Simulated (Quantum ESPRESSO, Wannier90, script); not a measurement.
# TB2J couplings of CoO against self-consistent energies, part 2 of 2

Aim: exchange couplings of CoO from a Wannier model, and a test of them on the energies of other orders.

Quantum ESPRESSO, Wannier90 and TB2J; PBE, plane waves, collinear spins.

So far. Step 2 (Self-consistent run): The run ends ferromagnetic, in the typed pattern. Step 7 (Couplings by TB2J, mesh 11×11×11): A run on the coarser mesh 7×7×7 gave 3.12 meV for the first shell, close to this value; farther shells can move more.

### 8. Order with parallel moments +

Level of this step: PBE plane-wave DFT, collinear spins, PseudoDojo norm-conserving scalar-relativistic potentials (Quantum ESPRESSO).

Each order is converged on its own, with no rigid moments, to test what the couplings predict.

The input, order.in:

```
&control
  calculation = 'scf', prefix = 'w', outdir = './tmp', pseudo_dir = './pseudo'
/
&system
  ibrav = 0, nat = 2, ntyp = 2
  ecutwfc = 82
  occupations = 'smearing', smearing = 'fd', degauss = 0.003675
  nspin = 2
  starting_magnetization(1) = 0.265
/
&electrons
  conv_thr = 1e-07, mixing_beta = 0.25, mixing_mode = 'local-TF', electron_maxstep = 100
/
CELL_PARAMETERS angstrom
 -1.50800000 1.50800000 2.10724754
 1.50800000 -1.50800000 2.10724754
 1.50800000 1.50800000 -2.10724754
ATOMIC_SPECIES
 Co 1.0 Co.upf
 O 1.0 O.upf
ATOMIC_POSITIONS crystal
 Co 0.00000000 0.00000000 0.00000000
 O 0.50000000 0.50000000 0.00000000
K_POINTS automatic
 14 14 14 0 0 0
```

On the command line:

```sh
OMP_NUM_THREADS=1 mpirun -n 4 pw.x -nk 4 -in order.in > order.out
```

What it wrote:

```text
[excerpt: banner, timings and solver notes left out]
[banner, memory and clock lines left out]
     bravais-lattice index     =            0
     lattice parameter (alat)  =       5.6656  a.u.
     unit-cell volume          =     129.3525 (a.u.)^3
     number of atoms/cell      =            2
     number of atomic types    =            2
     number of electrons       =        23.00
[...]
xc contribution           =     -64.47873544 Ry
     ewald contribution        =    -213.29243586 Ry
     total magnetization       =     2.98 Bohr mag/cell
     absolute magnetization    =     3.01 Bohr mag/cell
     convergence has been achieved in  11 iterations
     XML data file, charge density, pseudopotentials, collected wavefunctions
                                        0.00s GPU  (    4123 calls)
                                        0.00s GPU  (    4123 calls)
[key lines of the parts left out:]
!    total energy              =    -339.06483886 Ry
the Fermi energy is    14.3386 ev
```

Run time: 60 s. Hardware: 4 MPI ranks of Arm Neoverse V1, shared host; 4 min of CPU time.

The typed signs were kept, and the largest moment is 2.52 μB.

### 9. Order antiferro q=(0,1/2,0) +−

The next order is run with the same settings on a mesh of roughly like spacing.

The input, order.in:

```
&control
  calculation = 'scf', prefix = 'w', outdir = './tmp', pseudo_dir = './pseudo'
/
&system
  ibrav = 0, nat = 4, ntyp = 3
  ecutwfc = 82
  occupations = 'smearing', smearing = 'fd', degauss = 0.003675
  nspin = 2
  starting_magnetization(1) = 0.265
  starting_magnetization(2) = -0.265
/
&electrons
  conv_thr = 1e-07, mixing_beta = 0.25, mixing_mode = 'local-TF', electron_maxstep = 100
/
CELL_PARAMETERS angstrom
 -1.50800000 1.50800000 2.10724754
 3.01600000 -3.01600000 4.21449508
 1.50800000 1.50800000 -2.10724754
ATOMIC_SPECIES
 Co1 1.0 Co.upf
 Co2 1.0 Co.upf
 O 1.0 O.upf
ATOMIC_POSITIONS crystal
 Co1 0.00000000 0.00000000 0.00000000
 Co2 0.00000000 0.50000000 0.00000000
 O 0.50000000 0.25000000 0.00000000
 O 0.50000000 0.75000000 0.00000000
K_POINTS automatic
 14 7 14 0 0 0
```

What it wrote:

```text
[excerpt: banner, timings and solver notes left out]
[banner, memory and clock lines left out]
     bravais-lattice index     =            0
     lattice parameter (alat)  =       5.6656  a.u.
     unit-cell volume          =     258.7050 (a.u.)^3
     number of atoms/cell      =            4
     number of atomic types    =            3
     number of electrons       =        46.00
[...]
xc contribution           =    -128.91269136 Ry
     ewald contribution        =    -426.58487172 Ry
     total magnetization       =     0.00 Bohr mag/cell
     absolute magnetization    =     5.16 Bohr mag/cell
     convergence has been achieved in  16 iterations
     XML data file, charge density, pseudopotentials, collected wavefunctions
                                        0.00s GPU  (    8749 calls)
                                        0.00s GPU  (    8749 calls)
[key lines of the parts left out:]
!    total energy              =    -678.14903214 Ry
the Fermi energy is    14.3173 ev
```

Wall time 8.7 min (4 MPI ranks); 35 min of CPU time.

The typed signs were kept, and the largest moment is 2.39 μB.

### 10. Order antiferro q=(1/2,1/2,1/2) +−

The next order is run with the same settings on a mesh of roughly like spacing.

This run holds the same structure in another cell (a 2.998 → 5.996 Å, b 5.996 → 4.214 Å, c 2.998 → 3.016 Å, α 119.6 → 90.0°, β 119.6 → 59.8°, γ 90.7 → 45.3°).

Changes to order.in since step 9:

```diff
@@ -15,5 +15,5 @@
 CELL_PARAMETERS angstrom
- -1.50800000 1.50800000 2.10724754
- 3.01600000 -3.01600000 4.21449508
- 1.50800000 1.50800000 -2.10724754
+ -3.01600000 3.01600000 4.21449508
+ 0.00000000 0.00000000 4.21449508
+ 0.00000000 3.01600000 0.00000000
 ATOMIC_SPECIES
@@ -24,6 +24,6 @@
  Co1 0.00000000 0.00000000 0.00000000
- Co2 0.00000000 0.50000000 0.00000000
- O 0.50000000 0.25000000 0.00000000
- O 0.50000000 0.75000000 0.00000000
+ Co2 0.50000000 0.00000000 0.00000000
+ O 0.00000000 0.50000000 0.00000000
+ O 0.50000000 0.50000000 0.00000000
 K_POINTS automatic
- 14 7 14 0 0 0
+ 14 14 14 0 0 0
```

What it wrote:

```text
[excerpt: banner, timings and solver notes left out]
[banner, memory and clock lines left out]
     bravais-lattice index     =            0
     lattice parameter (alat)  =      11.3312  a.u.
     unit-cell volume          =     258.7050 (a.u.)^3
     number of atoms/cell      =            4
     number of atomic types    =            3
     number of electrons       =        46.00
[...]
xc contribution           =    -128.93168216 Ry
     ewald contribution        =    -426.58487172 Ry
     total magnetization       =     0.00 Bohr mag/cell
     absolute magnetization    =     5.14 Bohr mag/cell
     convergence has been achieved in  15 iterations
     XML data file, charge density, pseudopotentials, collected wavefunctions
                                        0.00s GPU  (    6665 calls)
                                        0.00s GPU  (    6665 calls)
[key lines of the parts left out:]
!    total energy              =    -678.11709832 Ry
the Fermi energy is    14.2803 ev
```

Elapsed: 7.4 min, on 4 MPI ranks.

The typed signs were kept, and the largest moment is 2.33 μB.

### 11. The test

With E = −Σ J e·e over ordered pairs, the couplings give each order's energy by summing J times the product of the signs. Wavevectors q are fractions of the reciprocal vectors of the primitive cell. Both columns are counted from the first order, in meV a magnetic atom.

```csv
order,largest moment (μB),self-consistent,from the couplings
ferro +,2.52,0.0,0.0
"antiferro q=(0,1/2,0) +−",2.39,-131.7,-227.5
"antiferro q=(1/2,1/2,1/2) +−",2.33,85.6,49.9
```

### 12. What came out

- energy of antiferro q=(0,1/2,0) +− above the first order: -131.7 meV self-consistent, -227.5 meV from the couplings
- energy of antiferro q=(1/2,1/2,1/2) +− above the first order: 85.6 meV self-consistent, 49.9 meV from the couplings

In words: For antiferro q=(0,1/2,0) +− the couplings predict -227.5 meV and the self-consistent runs give -131.7 meV, a ratio of 1.73. For antiferro q=(1/2,1/2,1/2) +− the couplings predict 49.9 meV and the self-consistent runs give 85.6 meV, a ratio of 0.58. Of the orders run, antiferro q=(0,1/2,0) +− lies lowest. The couplings reach to 8.0 Å, describe small rotations about one state, and rest on the on-site splitting alone; TB2J also has known faults with misplaced Wannier centres. Other orders than these were not tried.

[Logs and program files are shortened in this print: banners, set-up blocks, solver, clock and traceback lines can be left out without a mark of their own.]

[Logs are printed without paths, hosts, clocks, repeated set-up lines and the standing remarks that a program may print on its own settings, such as how far it seeks lower states.]

[Hosts, paths, dates, database ids (printed as entryN), source tags and the programs' standing remarks are cut or masked in the printed files.]

[Where a cell is said to come from a database of computed structures, the database is the Materials Project.]

[Lattice constants of own cells that a recipe calls measured were typed without a cited source.]

[This study's Quantum ESPRESSO runs used version 7.5.]
